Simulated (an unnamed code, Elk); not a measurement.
# Polarisability and absorbance of two-dimensional TiS2

Wanted: the polarisability per area and the absorbance of a TiS2 sheet. The cell is first relaxed with the unnamed code.

Program: Elk 11.2.3 (patched build). Level of theory: DFT, PBEsol, all-electron APW+lo, Dirac cores, scalar-relativistic bands, independent-particle optical response without local fields. Results are calculated unless marked as measured.

### 1. Starting point

The cell holds 3 atoms: 1 Ti and 2 S. Its edges and angles: a = 3.426 Å, b = 3.426 Å, c = 29.406 Å, α = 90.0°, β = 90.0°, γ = 120.0°. It derives from TiS2. One layer cut from layered TiS2. Vacuum lies along c. The height across the vacuum is the one that the program set for its solve, not the one typed.

### 2. Relaxation

The structure was built or cut out here, so it is relaxed before any spectrum is computed.

This step: DFT, PBEsol, plane-wave PAW, default files, scalar-relativistic, relaxation (unnamed code).

input.yaml reads:

```yaml
crystal:
  lattice:
    - [3.4257416898, 2.9e-09, 0.0]
    - [-1.7128708474, 2.9667793287, 0.0]
    - [0.0, 0.0, 18.80316428]
  atoms:
    - { symbol: Ti, position: [0.0, 0.0, 0.50009234] }
    - { symbol: S, position: [0.6666666667, 0.3333333333, 0.5745397] }
    - { symbol: S, position: [0.3333333333, 0.6666666667, 0.4254603] }
  periodic: [true, true, false]
kpoints:
  mp_grid: { grid: [8, 8, 1] }
scf:
  occupations: { method: fermi_dirac, width: 0.05 }
hamiltonian:
  xc: pbesol
output:
  forces: true
  stress: true
relax:
  f_tol: 0.02
  max_steps: 50
  cell: {}
```

Command:

```console
dft run input.yaml --threads 2 --pin off --max-ram 5120MiB --backend cpu --events-out ev --progress --plain --runs-dir out
```

Numbers of over 12 decimals in the logs are rounded to 6 here.

Log:

```text
Warning: crystal.periodic: the lattice vector that does not repeat stood 0.000° off the slab's normal, 18.803 Å along it as the deck builds it. The run solves the slab on a vector along the normal, 29.406 Å long, with every atom where it was (on the deck's vector they left 16.00 Å outside them, and the widest stretch free of ions among them is 1.40 Å). A fractional position that the run reports is one of the run's ce [...]
crystal.periodic: the lattice vector that does not repeat stood 0.000° off the slab's normal, 18.803 Å along it as the deck builds it. The run solves the slab on a vector along the normal, 29.406 Å long, with every atom where it was (on the deck's vector they left 16.00 Å outside them, and the widest stretch free of ions among them is 1.40 Å). A fractional position that the run reports is one of the run's cell, which [...]
Engine: dft, x86_64-unknown-linux-gnu
Pseudopotentials: kind: paw
Pseudopotential: Ti, paw, valence charge 12, recommended cutoff 420 eV (normal), Ti.paw
Pseudopotential: S, paw, valence charge 6, recommended cutoff 420 eV (normal), S.paw
Functional definition: PBEsol
  exchange = pbesol_x
  correlation = pbesol_c
Crystal: 3 atoms, lattice volume = 298.869 Å³
Basis set: ecut = 420 eV, 5835 PW (Γ), exchange–correlation on 48×48×400 points (8 copies of the dense FFT grid, shifted against one another)
Bands: 16, of which v1, the nominal top of the filled ones, is band 12 counted from 1 (11 counted from 0)
Symmetry: 6 space group operations
Space group: P3m1 (ITA 156), of the structure as read, at distance tolerance 6.7e-5 Å
k-points: 10 of 64 (time reversal used)
Non-local potential: Ti, projectors of the file, l = 0: 3, l = 1: 2, l = 2: 3, l = 3: 1
Non-local potential: S, projectors of the file, l = 0: 2, l = 1: 2, l = 2: 2
PAW form: soft (Blöchl's): semilocal exchange-correlation on the pseudo side does not see the compensation charge
PAW frozen core: Ti, regenerated for the run's functional, and the local potential with it (the file was generated under x = pbe(κ = 0.804, μ = 0.219515), c = pbe(β = 0.066725))
PAW frozen core: S, regenerated for the run's functional, and the local potential with it (the file was generated under x = pbe(κ = 0.804, μ = 0.219515), c = pbe(β = 0.066725))
PAW one-centre angular grid: Ti, 590 points (default); XC on 64 Gauss nodes
PAW one-centre angular grid: S, 110 points (default); XC on 64 Gauss nodes
Initial density: superposition of atomic densities (neutral atoms: chi_scale 0, normalization atom), corrected by the library's trained network
Initial wavefunctions: pseudopotential atomic-orbital guess
Functional: x = pbesol(κ = 0.804, μ = 0.123457), c = pbesol(β = 0.046)
SCF iter   1: F=—  HF=-4247.655341 eV  |F-HF|=—  |Δ(HF+E_count)|=         —  Δρ=2.09e-3  dr2=1.46e-2  ethr=1.77e-3  ⟨swp⟩=12.0  Hψ=1371  notcnv=0
preconditioner: auto → LDOS  [metal: Δε(μ)=0.064 eV  Ē_g=6.896 eV  σ=0.050 eV  W_gap=0.28  n_scr=16 (ndim 8)  ℏωp=8.6 eV  f_vac=0.773  D(μ)=0.82/eV (n_scr^D=6)  β→1.0]
SCF iter   2: F=—  HF=-4247.653545 eV  |F-HF|=—  |Δ(HF+E_count)|=   1.80e-3  Δρ=1.00e-3  dr2=4.60e-3  ethr=6.10e-5  ⟨swp⟩=3.0  Hψ=499  notcnv=0
SCF iter   3: F=—  HF=-4247.652245 eV  |F-HF|=—  |Δ(HF+E_count)|=   1.30e-3  Δρ=2.61e-4  dr2=6.66e-4  ethr=1.92e-5  ⟨swp⟩=3.1  Hψ=373  notcnv=0
SCF iter   4: F=—  HF=-4247.652180 eV  |F-HF|=—  |Δ(HF+E_count)|=   6.49e-5  Δρ=8.05e-5  dr2=3.37e-5  ethr=2.78e-6  ⟨swp⟩=2.6  Hψ=242  notcnv=0
SCF iter   5: F=—  HF=-4247.652043 eV  |F-HF|=—  |Δ(HF+E_count)|=   1.37e-4  Δρ=2.27e-5  dr2=2.57e-6  ethr=1.41e-7  ⟨swp⟩=2.8  Hψ=281  notcnv=0
SCF iter   6: F=-4247.652044 eV  HF=-4247.652043 eV  |F-HF|=6.02e-7  |Δ(HF+E_count)|=   5.94e-7  Δρ=5.51e-6  dr2=5.52e-8  ethr=4.17e-10  ⟨swp⟩=5.5  Hψ=961  notcnv=0
SCF 1 converged in 6 iterations: F = -4247.652044 eV  dr2 = 5.52e-8
  greatest PAW one-centre occupation: 0.999 electrons in one spin orbital (limit 2), on the Ti atom at site 0 (counted from 0), in its partial waves of l = 0
relax step   1: F+E_penalty+E_count = -4247.65204388 eV  Δ(F+E_penalty+E_count) = +0.000e0 eV  max|allowed force component| = 1.281e-1 eV/Å  Δτ_max = 0.0000 Å  P = -2.187 N/m  Ω = 298.869 Å³  fix = [c, alpha, beta]  reactions: c -0.000 N/m  (6 SCF iters, dr2 threshold 1.00e-7 eV, accepted)
Crystal: 3 atoms, lattice volume = 288.953 Å³
Basis set: ecut = 420 eV, 5691 PW (Γ), exchange–correlation on 48×48×400 points (8 copies of the dense FFT grid, shifted against one another)
Initial density: handed on by an earlier stage of this run
Initial wavefunctions: those handed on with the density
iter 1 solved again at ethr=7.23e-5 eV; its pass at ethr=3.10e-3 eV (dr2=1.74e-2 eV) is discarded
SCF iter   1: F=—  HF=-4247.682272 eV  |F-HF|=—  |Δ(HF+E_count)|=         —  Δρ=1.52e-3  dr2=1.78e-2  ethr=7.23e-5  ⟨swp⟩=2.6  Hψ=1563  notcnv=0
preconditioner: auto → LDOS  [insulator: Δε(μ)=0.587 eV  Ē_g=7.009 eV  σ=0.050 eV  W_gap=0.57  n_scr=16 (ndim 8)  ℏωp=8.7 eV  f_vac=0.770  D(μ)=0.86/eV (n_scr^D=6)  ε∞_Penn≈2.6  β→1.0]
SCF iter   2: F=—  HF=-4247.683310 eV  |F-HF|=—  |Δ(HF+E_count)|=   1.04e-3  Δρ=1.68e-3  dr2=2.62e-2  ethr=7.23e-5  ⟨swp⟩=2.0  Hψ=260  notcnv=0
SCF iter   3: F=—  HF=-4247.679961 eV  |F-HF|=—  |Δ(HF+E_count)|=   3.35e-3  Δρ=1.43e-4  dr2=1.02e-4  ethr=7.23e-5  ⟨swp⟩=2.7  Hψ=280  notcnv=0
SCF iter   4: F=—  HF=-4247.679738 eV  |F-HF|=—  |Δ(HF+E_count)|=   2.23e-4  Δρ=5.45e-5  dr2=3.32e-5  ethr=4.23e-7  ⟨swp⟩=3.9  Hψ=360  notcnv=0
SCF iter   5: F=—  HF=-4247.679734 eV  |F-HF|=—  |Δ(HF+E_count)|=   3.69e-6  Δρ=4.30e-5  dr2=7.07e-6  ethr=1.38e-7  ⟨swp⟩=2.9  Hψ=272  notcnv=0
SCF iter   6: F=-4247.679734 eV  HF=-4247.679734 eV  |F-HF|=3.22e-8  |Δ(HF+E_count)|=   6.83e-8  Δρ=4.70e-6  dr2=1.52e-7  ethr=1.25e-9  ⟨swp⟩=6.0  Hψ=910  notcnv=0
SCF 2 converged in 6 iterations: F = -4247.679734 eV  dr2 = 1.52e-7
relax step   2: F+E_penalty+E_count = -4247.67973424 eV  Δ(F+E_penalty+E_count) = -2.769e-2 eV  max|allowed force component| = 8.619e-2 eV/Å  Δτ_max = 0.0238 Å  P = -0.820 N/m  Ω = 288.953 Å³  energy of the carried Pulay correction = +1.047e-4 eV  fix = [c, alpha, beta]  reactions: c -0.000 N/m  (6 SCF iters, dr2 threshold 3.00e-7 eV, accepted)
Crystal: 3 atoms, lattice volume = 284.590 Å³
Basis set: ecut = 420 eV, 5631 PW (Γ), exchange–correlation on 48×48×400 points (8 copies of the dense FFT grid, shifted against one another)
iter 1 solved again at ethr=3.68e-5 eV; its pass at ethr=3.10e-3 eV (dr2=8.83e-3 eV) is discarded
SCF iter   1: F=—  HF=-4247.683685 eV  |F-HF|=—  |Δ(HF+E_count)|=         —  Δρ=9.55e-4  dr2=9.15e-3  ethr=3.68e-5  ⟨swp⟩=2.4  Hψ=1493  notcnv=0
preconditioner: auto → LDOS  [insulator: Δε(μ)=0.559 eV  Ē_g=7.110 eV  σ=0.050 eV  W_gap=0.55  n_scr=16 (ndim 8)  ℏωp=8.8 eV  f_vac=0.771  D(μ)=0.83/eV (n_scr^D=6)  ε∞_Penn≈2.5  β→1.0]
SCF iter   2: F=—  HF=-4247.684406 eV  |F-HF|=—  |Δ(HF+E_count)|=   7.20e-4  Δρ=1.26e-3  dr2=1.50e-2  ethr=3.68e-5  ⟨swp⟩=2.3  Hψ=276  notcnv=0
SCF iter   3: F=—  HF=-4247.682483 eV  |F-HF|=—  |Δ(HF+E_count)|=   1.92e-3  Δρ=2.16e-4  dr2=4.11e-4  ethr=3.68e-5  ⟨swp⟩=2.3  Hψ=244  notcnv=0
SCF iter   4: F=—  HF=-4247.682381 eV  |F-HF|=—  |Δ(HF+E_count)|=   1.03e-4  Δρ=5.18e-5  dr2=2.11e-5  ethr=1.71e-6  ⟨swp⟩=2.6  Hψ=260  notcnv=0
SCF iter   5: F=—  HF=-4247.682251 eV  |F-HF|=—  |Δ(HF+E_count)|=   1.29e-4  Δρ=1.15e-5  dr2=3.98e-7  ethr=8.78e-8  ⟨swp⟩=3.7  Hψ=331  notcnv=0
SCF iter   6: F=—  HF=-4247.682252 eV  |F-HF|=—  |Δ(HF+E_count)|=   1.77e-7  Δρ=1.27e-5  dr2=4.68e-7  ethr=1.25e-9  ⟨swp⟩=7.2  Hψ=802  notcnv=0
SCF iter   7: F=-4247.682251 eV  HF=-4247.682251 eV  |F-HF|=1.07e-8  |Δ(HF+E_count)|=   1.35e-7  Δρ=1.93e-6  dr2=1.75e-8  ethr=1.25e-9  ⟨swp⟩=4.0  Hψ=706  notcnv=0
SCF 3 converged in 7 iterations: F = -4247.682251 eV  dr2 = 1.75e-8
relax step   3: F+E_penalty+E_count = -4247.68225138 eV  Δ(F+E_penalty+E_count) = -2.517e-3 eV  max|allowed force component| = 9.164e-2 eV/Å  Δτ_max = 0.0030 Å  P = +0.302 N/m  Ω = 284.590 Å³  energy of the carried Pulay correction = +1.519e-4 eV  fix = [c, alpha, beta]  reactions: c +0.000 N/m  (7 SCF iters, dr2 threshold 3.00e-7 eV, accepted)
[...]
relax step   4: F+E_penalty+E_count = -4247.68281127 eV  Δ(F+E_penalty+E_count) = -5.599e-4 eV  max|allowed force component| = 3.196e-2 eV/Å  Δτ_max = 0.0094 Å  P = +0.019 N/m  Ω = 284.603 Å³  energy of the carried Pulay correction = +1.518e-4 eV  fix = [c, alpha, beta]  reactions: c +0.000 N/m  (6 SCF iters, dr2 threshold 3.00e-7 eV, accepted)
[...]
relax step   5: F+E_penalty+E_count = -4247.68293315 eV  Δ(F+E_penalty+E_count) = -1.219e-4 eV  max|allowed force component| = 4.918e-4 eV/Å  Δτ_max = 0.0036 Å  P = +0.009 N/m  Ω = 285.074 Å³  energy of the carried Pulay correction = +1.467e-4 eV  fix = [c, alpha, beta]  reactions: c +0.000 N/m  (5 SCF iters, dr2 threshold 6.39e-8 eV, accepted)
Initial wavefunctions: pseudopotential atomic-orbital guess (no wavefunctions were taken with the density)
iter 1 solved again at ethr=1.47e-7 eV; its pass at ethr=3.10e-3 eV (dr2=3.52e-5 eV) is discarded
SCF iter   1: F=—  HF=-4247.682922 eV  |F-HF|=—  |Δ(HF+E_count)|=         —  Δρ=1.10e-5  dr2=4.18e-8  ethr=1.47e-7  ⟨swp⟩=5.3  Hψ=2099  notcnv=0
preconditioner: auto → LDOS  [insulator: Δε(μ)=0.554 eV  Ē_g=7.107 eV  σ=0.050 eV  W_gap=0.55  n_scr=16 (ndim 8)  ℏωp=8.8 eV  f_vac=0.771  D(μ)=0.83/eV (n_scr^D=6)  ε∞_Penn≈2.5  β→1.0]
SCF iter   2: F=—  HF=-4247.682799 eV  |F-HF|=—  |Δ(HF+E_count)|=   1.23e-4  Δρ=1.00e-6  dr2=4.64e-9  ethr=1.74e-10  ⟨swp⟩=3.9  Hψ=468  notcnv=0
SCF iter   3: F=—  HF=-4247.682799 eV  |F-HF|=—  |Δ(HF+E_count)|=   1.83e-9  Δρ=5.36e-7  dr2=3.26e-9  ethr=1.93e-11  ⟨swp⟩=3.4  Hψ=340  notcnv=0
SCF iter   4: F=—  HF=-4247.682799 eV  |F-HF|=—  |Δ(HF+E_count)|=   4.21e-9  Δρ=1.52e-7  dr2=4.86e-11  ethr=1.36e-11  ⟨swp⟩=2.2  Hψ=226  notcnv=0
SCF iter   5: F=-4247.682799 eV  HF=-4247.682799 eV  |F-HF|=2.08e-10  |Δ(HF+E_count)|=  4.10e-10  Δρ=6.02e-8  dr2=1.63e-11  ethr=1.00e-12  ⟨swp⟩=9.7  Hψ=1065  notcnv=0
SCF 6 converged in 5 iterations: F = -4247.682799 eV  dr2 = 1.63e-11
relax step   6: F+E_penalty+E_count = -4247.68279918 eV  Δ(F+E_penalty+E_count) = +1.340e-4 eV  max|allowed force component| = 5.498e-4 eV/Å  Δτ_max = 0.0000 Å  P = +0.009 N/m  Ω = 285.074 Å³  fix = [c, alpha, beta]  reactions: c +0.000 N/m  stress off target by 9.15e-3 N/m on what of the cell is left free  SCF on the basis re-selected at this cell (its energy is not comparable with the rows above)  (5 SCF iters)
basis re-selected at this cell: Δ(F+E_penalty+E_count) = +1.340e-4 eV, ΔP = +0.000 N/m vs the last step (what re-selecting the basis moved, of the pressure what is left beyond the Pulay correction that the steps carried, after the strain that the cell walked since its last selection, with what the two solves' SCF thresholds leave and, on support functions, any second-order correction that the steps lacked; it is no m [...]
SCF converged after 5 iterations
Free energy (F): -4247.682799 eV
Harris-Foulkes:  -4247.682799 eV  (|F-HF|=2.08e-10)
Internal energy: -4247.676156 eV  (E = F + TS)
E sigma→0 (E₀):  -4247.679477 eV
Entropy (-TS):   -0.006644 eV (-2.215 meV/atom)
Fermi energy:    -5.766558 eV
--- Per-component energies (eV) ---
  E_band       = -538.671028
  E_kinetic    = 485.897079
  E_local      = -33716.250416  (includes V_loc(G=0)·N_el)
  E_nonlocal   = 64.423126
  E_hartree    = 16551.489404
  E_xc         = -289.782766
  E_vxc        = -297.281910  (∫ρ·V_xc dr)
  E_paw        = -2189.601178  (= ΣΔE_a)
  E_vpaw       = -178.438181  (= ΣTr[D̂ρ^β])
  E_aug_tail   = 0.000124  (compensation charges beyond the density's cutoff)
  E_ewald      = 14845.885187
  E_core_change = 0.263283  (= ΣΔE_core)
  E_smearing   = -0.006644  (= −TS)
  E_closure    = -0.000000  (closes the sum)
  Σ components = -4247.682799   (vs F -4247.682799, Δ=0.00e0)
--- Forces (eV/Å), atoms counted from 1 ---
  atom   1  Ti    -0.00000000    -0.00000000    -0.00001638
  atom   2  S      0.00000000    -0.00000000     0.00054954
  atom   3  S      0.00000000     0.00000000    -0.00053402
  max |Σ_I F_I| component: 8.55e-7 eV/Å
--- 2D stress c σ (N/m, compression-positive) ---
        0.009148      -0.000000       0.000000
       -0.000000       0.009148       0.000000
        0.000000       0.000000       0.000000
  P = ½ c Tr σ = 0.0091 N/m
--- Relaxed structure (5 steps of the walk, 5 accepted, 1 SCFs on fresh bases) ---
  F+E_penalty+E_count = -4247.68279918 eV   max|allowed force component| = 5.498e-4 eV/Å   (the final SCF, on the basis selected at the relaxed cell)
  cell:  # Å, volume = 285.0735 Å³
    - [3.345744, 2.8258099454902053e-9, 0]
    - [-1.672872, 2.897499, 0]
    - [0, 0, 29.406329]
  atoms:
    - { symbol: Ti, position: [0, 0, 0.319733] }
    - { symbol: S, position: [0.666667, 0.333333, 0.368292] }
    - { symbol: S, position: [0.333333, 0.666667, 0.271173] }
```

It took 9.2 s on 2 threads of Intel Xeon Platinum 8559C (Emerald Rapids), shared host; peak memory 0.52 GiB; 17 s of CPU time.

With the open boundary the program solves in a cell lengthened to 29.4 Å along the normal; volumes below are of that cell.

Relaxation path:

```
step  energy less that of the first step (eV)  largest force component (eV/Å)  volume (Å³)
   1                                   0.0000                          0.1281       298.87
   2                                  -0.0277                          0.0862       288.95
   3                                  -0.0302                          0.0916       284.59
   4                                  -0.0308                          0.0320       284.60
   5                                  -0.0309                          0.0005       285.07
  6*                                  -0.0308                          0.0006       285.07
```

Relaxation steps marked * repeat the geometry before them on a plane-wave basis chosen anew for their cell, so energy and pressure can jump there.

Forces are held to the 6 operations that the run works with; a distortion that breaks them can't arise in this run.

```csv
cell as run,before,after,change
a (Å),3.426,3.346,-2.3 %
b (Å),3.426,3.346,-2.3 %
```

The atoms that moved most (Å, along periodic axes as changes of fractional coordinates times the final cell, across vacuum about the mean position):

```
atom     dx     dy      dz  length
  S2  0.000  0.000   0.027   0.027
  S3  0.000  0.000  -0.026   0.026
```

Final coordinates:

```xyz
3
Lattice="3.3457 0.0000 0.0000 -1.6729 2.8975 0.0000 0.0000 0.0000 29.4063" Properties=species:S:1:pos:R:3
Ti    0.0000    0.0000    9.4022
S     1.6729    0.9658   10.8301
S     0.0000    1.9317    7.9742
```

The relaxation ends with a largest force component of 5.5e-4 eV/Å.

(Part 1 of 2 ends here.)

[Machine, clock and banner lines and Python warnings are left out of the logs.]

[Logs are printed without paths, hosts, clocks, repeated set-up lines and the standing remarks that a program may print on its own settings, such as how far it seeks lower states.]

[Hosts, paths, dates, database ids (printed as entryN), source tags and the programs' standing remarks are cut or masked in the printed files.]
